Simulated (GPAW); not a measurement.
# CuO (Tenorite): optical spectrum from first principles

Aim: the dielectric function of CuO (Tenorite), and the optical constants that follow from it.

Program: GPAW 26.7.0. Level of theory: DFT, PBE, plane-wave PAW (GPAW data sets), scalar-relativistic, RPA, optical limit. Results are calculated unless marked as measured.

### Step 1. The starting structure

The structure is monoclinic, space group C2/c (No. 15). Conventional cell: a = 4.684 Å, b = 3.423 Å, c = 5.129 Å, α = 90.00°, β = 99.54°, γ = 90.00°. Nearest to Cu lie 4 O at 1.95 to 1.96 Å. Nearest to O lie 4 Cu at 1.95 to 1.96 Å. Farther neighbours and most contacts between anions are not listed.

As a file:

```cif
data_structure
_symmetry_space_group_name_H-M 'C2/c'
_symmetry_Int_Tables_number 15
_cell_length_a 4.6837
_cell_length_b 3.4226
_cell_length_c 5.1288
_cell_angle_alpha 90.000
_cell_angle_beta 99.540
_cell_angle_gamma 90.000
_cell_volume 81.08
loop_
_atom_site_label
_atom_site_type_symbol
_atom_site_symmetry_multiplicity
_atom_site_Wyckoff_symbol
_atom_site_fract_x
_atom_site_fract_y
_atom_site_fract_z
_atom_site_occupancy
Cu1 Cu 4 c 0.25000 0.75000 0.50000 1
O1 O 4 e 0.50000 0.08160 0.75000 1
```

### Step 2. Bands for the response

The response needs many more empty bands than the density does.

This step: DFT, PBE, plane-wave PAW (GPAW data sets), scalar-relativistic, bands at fixed density (GPAW 26.7.0).

The input, nscf.py:

```python
from ase.dft.bandgap import bandgap
from gpaw import GPAW, FermiDirac

calc = GPAW('gs.gpw').fixed_density(kpts={'size': (11, 11, 6), 'gamma': True}, nbands=55, convergence={'bands': 49},
                                    occupations=FermiDirac(0.05), txt='nscf.txt')
print('gap (eV)', bandgap(calc, output=None)[0])
print('direct gap (eV)', bandgap(calc, direct=True, output=None)[0])
print('top band over the Fermi level (eV)', min(calc.get_eigenvalues(kpt=k)[48] for k in range(len(calc.get_ibz_k_points()))) - calc.get_fermi_level())
calc.write('full.gpw', mode='all')
```

The run is started by

```
$ OMP_NUM_THREADS=1 python nscf.py
```

Numbers of over 12 decimals in the logs are rounded to 6 here.

Log:

```text
Diagonalizing LCAO Hamiltonian
Converting LCAO to pw mode
convergence criteria:
- Maximum integral of absolute [eigenst]ate change: 4e-08 eV^2 / valence electron
maximum number of iterations: 150

SCF iterations
|iter     |      energy | eigst |  dens |
|iter:   1||             | +3.41 |       |
|iter:   2||             | +2.11 |       |
|iter:   3||             | +0.93 |       |
|iter:   4||             | -0.37 |       |
|iter:   5||             | -1.33 |       |
|iter:   6||             | -2.41 |       |
|iter:   7||             | -3.26 |       |
|iter:   8||             | -4.29 |       |
|iter:   9||             | -5.13 |       |
|iter:  10||             | -6.11 |       |
|iter:  11||             | -6.91 |       |
|iter:  12||             | -7.57c|       |
SCF steps: 12
  __  _  _
 | _ |_)|_||  |
 |__||  | ||/\| - 26.7.0

Versions:
  Python: 3.12.14
  ASE:    3.29.0
  Numpy:  2.5.5
  Scipy:  1.18.1
  Libxc:  7.0.0

Input parameters:
  mode=PW(ecut=500.0),
  convergence={'bands': 49},
  gpts=array([15, 15, 27]),
  kpts=MonkhorstPack(size=(11, 11, 6), gamma=True),
  maxiter=150,
  nbands=55,
  occupations=Occupations(name='fermi-dirac', width=0.05, fixmagmom=False),
  parallel={},
  xc=XC(name='PBE')

--- standard output ---
gap (eV) 0.0
direct gap (eV) 0.0
top band over the Fermi level (eV) 41.299845
```

Wall time 10 min (1 thread of Arm Neoverse N1, shared host); peak memory 0.58 GiB.

This run has no spin polarisation, although Cu can carry a moment.

### Step 3. Dielectric function, RPA

Local fields let the induced charge screen the field inside the cell, which as a rule lowers ε, most along directions where the density is uneven.

This step: DFT, PBE, plane-wave PAW (GPAW data sets), scalar-relativistic, RPA, optical limit (GPAW 26.7.0).

The input, df.py:

```python
from gpaw.response.df import DielectricFunction

df = DielectricFunction('full.gpw', frequencies={'type': 'nonlinear', 'domega0': 0.03, 'omega2': 8},
                        ecut=50,
                        eta=0.15,
                        nbands=49,
                        rate=0.05,
                        txt='df.txt')
for direction in ['x', 'y', 'z']:
    df.get_dielectric_function(xc='RPA', direction=direction, filename=f'df_{direction}.csv')
```

The run is started by

```
$ OMP_NUM_THREADS=1 python df.py
```

Log:

```text
Using integrator: PointIntegrator
NonLinearFrequencyDescriptor(from 0.000 to 65.392 eV, 498 points)
Nonperiodic BCs:  [False False False]
Using integrator: PointIntegrator
NonLinearFrequencyDescriptor(from 0.000 to 65.392 eV, 498 points)
Nonperiodic BCs:  [False False False]
Using integrator: PointIntegrator

Calculating chi0 body with:
    Ground state adapter containing:
    Number of spins: 1
    Number of kpoints: 726
    Number of irreducible kpoints: 364
    Number of completely occupied states: 16
    Number of partially occupied states: 18

    Linear response parametrization:
    q_c: [0.0, 0.0, 0.0]
    Number of frequency points: 498
    Planewave cutoff: 50.0
    Number of bands: 49
    Number of planewaves: 33
    Broadening (eta): 0.15

Integrating chi0 body.

Symmetries of q_c:
    Direct symmetries (Uq -> q): 2
    Indirect symmetries (TUq -> q): 0
In total 2 allowed symmetries.

364 groups of equivalent kpoints. 49.862259% reduction.

Integral kind: spectral function

Calculating chi0 optical extensions with:
    Ground state adapter containing:
    Number of spins: 1
    Number of kpoints: 726
    Number of irreducible kpoints: 364
    Number of completely occupied states: 16
    Number of partially occupied states: 18

    Linear response parametrization:
    Number of frequency points: 498
    Planewave cutoff: 50.0
    Number of bands: 49
    Number of planewaves: 33
    Broadening (eta): 0.15
Integrating chi0 head and wings.

Symmetries of q_c:
    Direct symmetries (Uq -> q): 2
    Indirect symmetries (TUq -> q): 0
In total 2 allowed symmetries.

364 groups of equivalent kpoints. 49.862259% reduction.

Integral kind: spectral function wings

Calculating drude chi0 with:
    Number of frequency points:498
    Plasma frequency decay rate: 0.05 eV

    Ground state adapter containing:
    Number of spins: 1
    Number of kpoints: 726
    Number of irreducible kpoints: 364
    Number of completely occupied states: 16
    Number of partially occupied states: 18

Symmetries of q_c:
    Direct symmetries (Uq -> q): 2
    Indirect symmetries (TUq -> q): 0
In total 2 allowed symmetries.

364 groups of equivalent kpoints. 49.862259% reduction.

Integral kind: intraband
Plasma frequency:
[[4.31-0.j   0.  +0.01j 0.  +3.49j]
 [0.  +0.01j 2.3 -0.j   0.  +0.j  ]
 [0.  +3.49j 0.  +0.j   4.65-0.j  ]]
```

Run time: 1.7 min. Hardware: 1 thread; peak memory 0.28 GiB.

Sum at mesh points, not converged in k. Im ε against photon energy; read off at these points:

```tsv
photon energy (eV)	E ∥ x	E ∥ y	E ∥ z
0.50	59.7	17.8	39.4
1.00	13.7	8.10	9.37
1.50	5.65	3.96	7.81
1.88	6.21	5.68	12.3
2.00	6.45	5.73	12.0
2.50	3.94	4.14	7.32
3.00	2.22	2.97	4.87
3.50	1.17	1.29	2.31
4.00	1.34	1.55	2.20
4.50	2.13	3.47	3.52
5.00	3.36	4.45	3.30
5.50	3.81	4.36	3.01
5.92	4.34	4.99	2.90
6.00	4.19	4.93	2.90
6.50	4.03	5.07	3.27
6.66	4.30	5.11	3.58
6.71	4.33	5.04	3.65
7.00	3.90	3.81	3.54
7.50	2.89	2.85	2.70
8.00	2.59	2.67	2.43
8.50	2.30	2.03	1.56
9.00	1.96	1.56	1.32
9.50	1.63	1.79	1.29
10.00	1.50	2.02	1.62
10.50	1.68	2.26	2.44
11.00	1.91	2.59	2.88
11.50	2.13	2.49	2.73
11.71	2.23	2.43	2.99
12.00	1.98	2.17	2.52
12.50	1.95	1.81	1.97
13.00	2.06	1.81	1.65
13.50	1.94	1.50	1.52
```

Values under 1 per cm are given as 1; sum at mesh points, not converged in k. Table of absorption coefficient by photon energy:

```tsv
photon energy (eV)	E ∥ x (1/cm)	E ∥ y (1/cm)	E ∥ z (1/cm)
0.492	4.4e5	1.9e5	4.6e5
1.010	5.1e5	2.4e5	4.3e5
1.486	4.2e5	1.5e5	3.0e5
1.985	4.5e5	2.7e5	5.2e5
2.508	4.8e5	2.9e5	6.1e5
3.018	4.1e5	2.8e5	5.9e5
3.510	2.0e5	1.4e5	4.8e5
3.980	1.7e5	1.4e5	3.1e5
4.516	2.6e5	3.4e5	4.9e5
4.981	4.2e5	5.2e5	5.6e5
5.515	5.5e5	5.8e5	5.6e5
6.021	7.1e5	7.6e5	5.8e5
6.494	7.5e5	9.0e5	6.6e5
6.985	9.1e5	9.8e5	8.7e5
7.496	8.5e5	8.3e5	8.2e5
8.026	8.3e5	8.7e5	8.4e5
8.516	8.3e5	7.7e5	6.7e5
9.023	7.7e5	6.0e5	5.2e5
9.483	7.1e5	6.3e5	4.6e5
10.026	6.1e5	7.2e5	5.5e5
10.519	6.8e5	8.3e5	8.0e5
11.029	7.8e5	1.0e6	1.1e6
11.479	8.9e5	1.1e6	1.1e6
12.023	9.6e5	1.1e6	1.3e6
12.504	9.4e5	1.1e6	1.2e6
13.000	1.1e6	1.1e6	1.0e6
13.512	1.1e6	9.7e5	1.0e6
```

Sum at mesh points, not converged in k. Im ε, E ∥ x against photon energy; read off at these points:

```tsv
photon energy (eV)	without local fields	with local fields
0.500	60.1	59.7
0.750	27.0	26.8
1.000	13.8	13.7
1.250	7.02	6.95
1.500	5.71	5.65
1.750	6.19	6.11
2.000	6.53	6.45
2.250	5.35	5.32
2.500	3.95	3.94
2.750	3.17	3.17
3.000	2.23	2.22
3.250	1.46	1.45
3.500	1.20	1.17
3.750	1.22	1.19
4.000	1.39	1.34
4.250	1.68	1.64
4.500	2.20	2.13
4.750	2.94	2.78
5.000	3.57	3.36
5.250	3.70	3.48
5.500	4.03	3.81
5.750	4.37	4.09
5.867	4.62	4.34
5.918	4.62	4.35
6.000	4.45	4.19
6.250	4.02	3.69
6.500	4.44	4.03
6.656	4.62	4.30
6.750	4.49	4.30
7.000	3.92	3.90
7.250	3.45	3.48
7.500	2.84	2.89
7.750	2.73	2.78
8.000	2.56	2.59
8.250	2.46	2.51
8.500	2.26	2.30
8.750	2.09	2.11
9.000	1.97	1.96
9.250	1.91	1.86
9.500	1.72	1.63
9.750	1.57	1.49
10.000	1.58	1.50
10.250	1.78	1.67
10.500	1.82	1.68
10.750	1.98	1.77
11.000	2.19	1.91
11.250	2.28	1.99
11.500	2.43	2.13
11.710	2.54	2.23
11.750	2.52	2.22
12.000	2.21	1.98
12.250	2.06	1.83
12.500	2.21	1.95
12.750	2.34	2.06
13.000	2.30	2.06
13.250	2.25	2.04
13.500	2.13	1.94
13.750	2.30	2.07
```

Sum at mesh points, not converged in k. Table of reflectivity at normal incidence by photon energy; read off at these points:

```tsv
photon energy (eV)	E ∥ x (%)	E ∥ y (%)	E ∥ z (%)
0.50	86.1	62.7	90.8
1.00	82.5	47.7	80.1
1.50	64.6	19.9	38.4
2.00	47.7	26.6	47.6
2.32	49.2	22.7	51.8
2.50	46.6	21.4	50.5
3.00	37.5	15.8	43.7
3.50	7.03	8.21	35.4
4.00	7.61	15.2	11.9
4.50	12.9	20.6	19.1
5.00	17.5	21.8	19.9
5.50	19.2	21.4	17.3
6.00	21.8	24.0	16.1
6.50	21.1	25.9	17.7
6.82	23.9	28.6	21.5
6.93	24.1	27.8	22.4
7.00	24.0	26.7	22.7
7.50	20.5	19.7	19.6
8.00	18.0	19.5	18.9
8.50	16.8	15.3	13.7
9.00	13.6	9.15	7.16
9.50	10.9	9.36	6.10
10.00	7.85	10.7	8.33
10.50	8.78	12.2	12.8
11.00	10.1	15.0	16.7
11.50	11.8	16.1	16.3
12.00	12.2	16.0	20.2
12.50	11.0	13.8	17.6
13.00	12.3	12.9	13.2
13.50	11.7	10.9	12.1
```

Sum at mesh points, not converged in k. Table of loss function −Im 1/ε at q → 0 by energy loss; read off at these points:

```tsv
energy loss (eV)	E ∥ x	E ∥ y	E ∥ z
0.500	0.00748	0.0459	0.00509
0.750	0.0121	0.0707	0.0109
1.000	0.0184	0.110	0.0259
1.250	0.0291	0.225	0.0750
1.500	0.0767	0.156	0.128
1.750	0.114	0.125	0.0856
2.000	0.128	0.141	0.0825
2.250	0.137	0.180	0.0862
2.500	0.179	0.199	0.110
2.750	0.240	0.222	0.139
3.000	0.343	0.243	0.169
3.250	0.668	0.273	0.199
3.343	0.770	0.236	0.231
3.500	0.588	0.150	0.352
3.750	0.303	0.0743	0.508
4.000	0.185	0.0621	0.310
4.250	0.143	0.0762	0.223
4.500	0.138	0.0871	0.237
4.750	0.133	0.109	0.237
5.000	0.154	0.134	0.279
5.250	0.165	0.142	0.296
5.500	0.168	0.142	0.283
5.750	0.171	0.147	0.279
6.000	0.200	0.164	0.275
6.250	0.215	0.173	0.265
6.500	0.205	0.179	0.242
6.750	0.215	0.201	0.243
7.000	0.249	0.263	0.275
7.250	0.283	0.307	0.326
7.500	0.339	0.339	0.362
7.750	0.347	0.326	0.385
8.000	0.367	0.366	0.404
8.250	0.384	0.412	0.496
8.500	0.416	0.465	0.611
8.641	0.432	0.484	0.630
8.750	0.448	0.498	0.594
8.831	0.462	0.503	0.549
9.000	0.461	0.473	0.487
9.250	0.482	0.374	0.416
9.500	0.515	0.340	0.311
9.750	0.479	0.319	0.282
10.000	0.410	0.319	0.243
10.250	0.371	0.309	0.230
10.500	0.367	0.303	0.231
10.750	0.342	0.309	0.247
11.000	0.340	0.318	0.297
11.250	0.330	0.345	0.320
11.500	0.339	0.363	0.316
11.750	0.359	0.393	0.323
12.000	0.415	0.438	0.393
12.102	0.421	0.450	0.419
12.250	0.404	0.474	0.449
12.500	0.373	0.515	0.502
12.750	0.375	0.508	0.555
13.000	0.392	0.497	0.564
13.250	0.403	0.536	0.552
13.425	0.417	0.582	0.595
13.500	0.414	0.575	0.601
13.750	0.384	0.525	0.579
```

At chosen wavelengths:

```tsv
wavelength (nm)	n x	k x	R (%) x	1/α x	n y	k y	R (%) y	1/α y
1550	1.89	6.196	83.8	20 nm	2.16	2.818	51.8	44 nm
633	1.44	2.237	47.5	23 nm	2.18	1.322	26.4	38 nm
532	1.14	2.095	49.1	20 nm	1.87	1.197	22.7	35 nm
450	0.96	1.641	41.2	22 nm	1.70	1.036	18.7	35 nm
405	0.78	1.279	35.1	25 nm	1.60	0.884	15.2	36 nm
365	0.91	0.673	11.2	43 nm	1.58	0.484	8.3	60 nm
248	1.99	0.843	17.5	23 nm	2.17	1.024	21.8	19 nm
```

In reflection the computed colour is faintly yellow-green: x = 0.322, y = 0.346, luminous reflectivity 41 %.

### Step 4. Results

In words: At this level (PBE, RPA) CuO is a metal. The mesh is too coarse to trust the carriers' weight, the reflectivity or the colour to better than tens of per cent. In reflection the computed colour is faintly yellow-green: x = 0.322, y = 0.346, luminous reflectivity 41 %. The carriers' damping of 0.05 eV is typed, not computed; it shapes the response at the lowest energies. The run has no spin polarisation; magnetic order or correlation, untested here, could change the spectrum. In this version of GPAW the matrix elements of the optical limit are incomplete, which can lower ε − 1 by up to a tenth where first-row anions or d states rule, and shift it by more in d metals. GPAW's carrier term has the form −ωp²/(ω + i·rate)², which damps like twice the rate and fails at low energy, so the curves leave the lowest energies out. The sum runs over mesh points 0.21 Å⁻¹ apart with no interpolation, so peaks are partly noise of the mesh, and the Drude plasma energy, a sum over the Fermi surface, isn't converged.

[Machine, clock and banner lines and Python warnings are left out of the logs.]

[Logs are printed without paths, hosts, clocks, repeated set-up lines and the standing remarks that a program may print on its own settings, such as how far it seeks lower states.]

[Hosts, paths, dates, database ids (printed as entryN), source tags and the programs' standing remarks are cut or masked in the printed files.]
